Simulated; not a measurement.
# The complex V_Al-V_O in Al2O3 (R-3c) at charge −2, part 2 of 2

One charge state (−2) of a complex in Al2O3 (R-3c), run in a cell of 80 host atoms with 1 Al and 1 O taken out.

Plane-wave PAW DFT, PBEsol and LDA; relaxation and single points of a defect supercell at fixed charge in a uniform background.

So far. Step 3 (Single point): Under PBEsol at one point at (¼, ¼, ¼), the highest filled state is spin up, spread over 8 of 78 atoms, and the lowest empty one, 1.50 eV above it, is spin down, spread over 9 of 78 atoms.

## 3. Single point (continued)

Valence density in the bc plane at fractional x = 0.526, through the centre, with atoms of O and Al within 0.45 Å of it. It is the smooth field of the valence electrons, not physical close to the nuclei.

Values in e/Å³, 13 rows by 16 columns, each cell a mean:
```
0.1 0.1 0.2 0.2 0.3 0.6 0.3 0.1 0.1 0.1 0.2 0.2 0.3 0.6 0.4 0.1
0.2 0.2 0.1 0.1 0.2 0.2 0.2 0.2 0.3 0.2 0.1 0.1 0.2 0.2 0.2 0.2
0.7 2.1 1.0 0.2 0.5 1.6 0.8 0.2 0.8 2.3 1.0 0.2 0.6 1.9 1.0 0.2
0.3 1.7 2.3 0.5 0.5 3.7 5.1 1.0 0.3 1.6 2.0 0.5 0.5 3.7 5.2 1.0
0.2 0.2 0.5 0.3 0.1 0.4 1.7 1.1 0.3 0.2 0.4 0.3 0.2 0.4 1.5 1.0
0.1 0.1 0.1 0.1 0.1 0.0 0.1 0.1 0.1 0.1 0.1 0.2 0.4 0.3 0.1 0.1
0.1 0.2 0.2 0.1 0.1 0.0 0.0 0.0 0.1 0.1 0.2 0.2 0.5 0.8 0.3 0.1
0.1 0.1 0.1 0.1 0.1 0.0 0.0 0.0 0.1 0.1 0.1 0.1 0.2 0.3 0.3 0.1
0.6 0.9 0.3 0.1 0.3 0.3 0.1 0.1 0.3 0.7 0.3 0.1 0.3 0.5 0.3 0.2
0.6 2.7 2.0 0.4 0.8 3.5 2.2 0.3 0.4 2.5 2.8 0.6 0.6 3.4 3.4 0.5
0.3 0.6 1.0 0.4 0.3 2.3 4.5 1.2 0.2 0.6 1.6 0.8 0.3 1.4 4.1 1.6
0.2 0.1 0.2 0.2 0.2 0.2 0.5 0.5 0.2 0.1 0.2 0.3 0.2 0.2 0.3 0.4
0.1 0.1 0.2 0.3 0.6 0.5 0.1 0.1 0.1 0.1 0.2 0.2 0.5 0.5 0.2 0.1
```
Columns run along b (10.3 Å), rows up along c (10.3 Å). Atoms in or near the plane, at fractional coordinates: O at (0.13, 0.28), O at (0.13, 0.77), O at (0.64, 0.26), O at (0.62, 0.78), Al at (0.08, 0.08), O at (0.37, 0.21), Al at (0.08, 0.57), O at (0.37, 0.72), Al at (0.56, 0.10), O at (0.88, 0.22), Al at (0.57, 0.57), O at (0.87, 0.72).

## 4. Single point on the relaxed structure, LDA

LDA on the same structure is run to see how far the result rests on the functional, though not on the errors that semilocal functionals share.

The input, qm2_M1.lda/input.yaml:

```yaml
crystal:
  checkpoint: "../qm2_M1.relax.run"
  host: checkpoint
total_charge: -2
basis:
  ecutwfc: 420
  xc_grid: 2
hamiltonian:
  xc: lda
kpoints:
  mp_grid: { grid: [1, 1, 1], shift: [0.25, 0.25, 0.25] }
magnetization:
  spin_polarized: true
  initial_magnetization: 1
  spin_locking: { lock_magnetization: hard }
scf:
  occupations: { method: fermi_dirac, width: 0.01 }
  max_iter: 60
output:
  forces: true
  eigenvalues: true
  charged_corrections:
    epsilon: [3.3, 3.3, 3.26]
    static_epsilon: [9.72, 9.72, 11.81]
    defect_position: [0.525524, 0.35206, 0.448988]
checkpoint:
  write: "../qm2_M1.lda.run"
  compress: false
  write_wavefunctions: false
  write_every: 100000
```

Started as:

```
> dft run input.yaml --threads 4 --pin off --max-ram 6594MiB --backend cpu --events-out ev --progress --plain --runs-dir out
```

Elapsed: 27 s, on 4 threads of Arm Neoverse V2, shared host; peak memory 2 GiB; 1.7 min of CPU time.

Under LDA at one point at (¼, ¼, ¼) the largest force component on this structure is 0.25 eV/Å, so it isn't at rest in these settings. Filled and empty levels lie 1.02 eV apart, against 1.50 eV under PBEsol at the same k-points.

The largest moments in the atoms' spheres: O56 0.04, O78 0.04, Al40 0.04, O15 0.02, O63 0.02, Al52 0.02 μB.

## 5. One more run at this charge

The first relaxation is repeated from another random start, with a change in its input.

The input, qm2_M1.try0/input.yaml:

```yaml
crystal:
  lattice:
    - [4.77386743, 2.75619364, 8.67653806]
    - [-4.77386743, 2.75619364, 8.67653806]
    - [0.0, -5.51238729, 8.67653806]
  atoms:
    - { symbol: Al, position: [0.32396044, 0.32396044, 0.32396044] }
    - { symbol: Al, position: [0.07396044, 0.07396044, 0.07396044] }
[... 12 atom lines left out ...]
    - { symbol: O, position: [0.47207012, 0.125, 0.77792988] }
[... 1 atom line left out ...]
    - { symbol: O, position: [0.375, 0.22207012, 0.52792988] }
[... 1 atom line left out ...]
    - { symbol: O, position: [0.27792988, 0.47207012, 0.625] }
[... 4 atom lines left out ...]
    - { symbol: O, position: [0.22207012, 0.52792988, 0.375] }
    - { symbol: O, position: [0.47207012, 0.625, 0.27792988] }
[... 14 atom lines left out ...]
    - { symbol: Al, position: [0.82396044, 0.32396044, 0.32396044] }
[... 5 atom lines left out ...]
    - { symbol: O, position: [0.52792988, 0.375, 0.22207012] }
[... 1 atom line left out ...]
    - { symbol: O, position: [0.77792988, 0.47207012, 0.125] }
[... 2 atom lines left out ...]
    - { symbol: Al, position: [0.57396044, 0.07396044, 0.57396044] }
    - { symbol: Al, position: [0.67603956, 0.17603956, 0.67603956] }
[... 2 atom lines left out ...]
    - { symbol: O, position: [0.52792988, 0.375, 0.72207012] }
[... 7 atom lines left out ...]
    - { symbol: O, position: [0.72207012, 0.52792988, 0.375] }
[... 14 atom lines left out ...]
    - { symbol: O, position: [0.77792988, 0.97207012, 0.625] }
  host:
    repeats: [2, 2, 2]
    atoms:
      - { symbol: Al, position: [0.64792089, 0.64792089, 0.64792089] }
      - { symbol: Al, position: [0.85207911, 0.85207911, 0.85207911] }
      # ... 8 more atoms of the perfect host
total_charge: -2
basis:
  ecutwfc: 420
  xc_grid: 2
hamiltonian:
  xc: pbesol
kpoints:
  mp_grid: { grid: [1, 1, 1], shift: [0.25, 0.25, 0.25] }
magnetization:
  spin_polarized: true
  initial_magnetization: 1
  spin_locking: { lock_magnetization: hard }
scf:
  occupations: { method: fixed }
  max_iter: 60
output:
  forces: true
  charged_corrections:
    epsilon: [3.3, 3.3, 3.26]
    static_epsilon: [9.72, 9.72, 11.81]
    defect_position: [0.525524, 0.35206, 0.448988]
relax:
  f_tol: 0.02
  max_steps: 40
  random_displacement: { amplitude: 0.05, seed: 748 }
  constraints:
    - { sites: [1, 2, 3, 4, 5, 6, 7, 8, 10, 11, 12, 13, 15, 17, 19, 20, 21, 22, 25, 26, 27, 28, 29, 30, 32, 33, 34, 35, 37, 38, 40, 41, 46, 48, 49, 52, 53, 56, 57, 58, 59, 63, 64, 65, 66, 67, 68, 69, 71, 72, 73, 74, 75, 76], fix: xyz }
```

Elapsed: 78 s, on 4 threads; peak memory 2.1 GiB; 5.1 min of CPU time.

The run converged with other settings, drawn as a test and not checked for convergence; the results below rest on the first set.

What was changed: neighbours alone relax (within 3.6 A).

Its energy stands 0.360 eV above that of the sound run.

From the caveats of place-levels on the PBEsol run of this state at one point at (¼, ¼, ¼), each cut to its opening words:

- charge −2 (1 μB): how wide its charge is, is not read beside other atoms or cores, and a band state would take no correction
- charge −2 (1 μB): its displacements don't fall off away from the defect: farther atoms stand 0.02 Å off the host's places
- charge −2 (1 μB): flagged: stability check not made

## 6. Outcome

```json
{"charge": "−2", "total moment": "1.00 μB, locked in the input", "energy gained in the first finished relaxation of this state as set up": "4.68 eV, from the randomly displaced start", "largest displacement from the ideal sites (PBEsol)": "0.22 Å", "atoms nearest to the centre (PBEsol)": "Al 2.23, O 2.25, O 2.30, O 2.36, O 2.37, Al 2.49 Å", "correction by place-levels, image charge and alignment (PBEsol)": "1.68 eV", "highest filled state at the first k-point": "spin up, spread over 8 of 78 atoms", "lowest empty state at the first k-point": "1.50 eV above it, spin down, spread over 9 of 78 atoms", "largest contact hyperfine coupling": "382 MHz (27Al, Al40)"}
```

What this shows: At charge −2 the cell relaxes by 4.68 eV from its start (a figure that depends in part on that start) in its first finished relaxation; after the last one (PBEsol) atoms stand up to 0.22 Å from the ideal sites; at the first k-point the highest filled state is spread over 8 of 78 atoms and the lowest empty one lies 1.50 eV above it. place-levels (PBEsol) holds charge −2 at 1 μB, and puts (−1/−2) at 4.20 eV above the valence top, with a gap of 6.03 eV. The energy fell by 4.676 eV from the randomly displaced start; against the sites as typed, Al1 ends farthest off, by 0.22 Å, once the mean shift is taken out. Limits: one k-point off the zone centre stands for the whole zone; PBEsol makes the gap too small and tends to spread out bound carriers.

[Logs are printed without paths, hosts, clocks, repeated set-up lines and the standing remarks that a program may print on its own settings, such as how far it seeks lower states.]

[Hosts, paths, dates, database ids (printed as entryN), source tags and the programs' standing remarks are cut or masked in the printed files.]

[A defect's name tells the site on which it was built; relaxed atoms can leave that site.]

[For some hosts the program warned that the k-mesh of the response run may be too coarse for force constants and the static dielectric constant; such warnings are not shown here.]
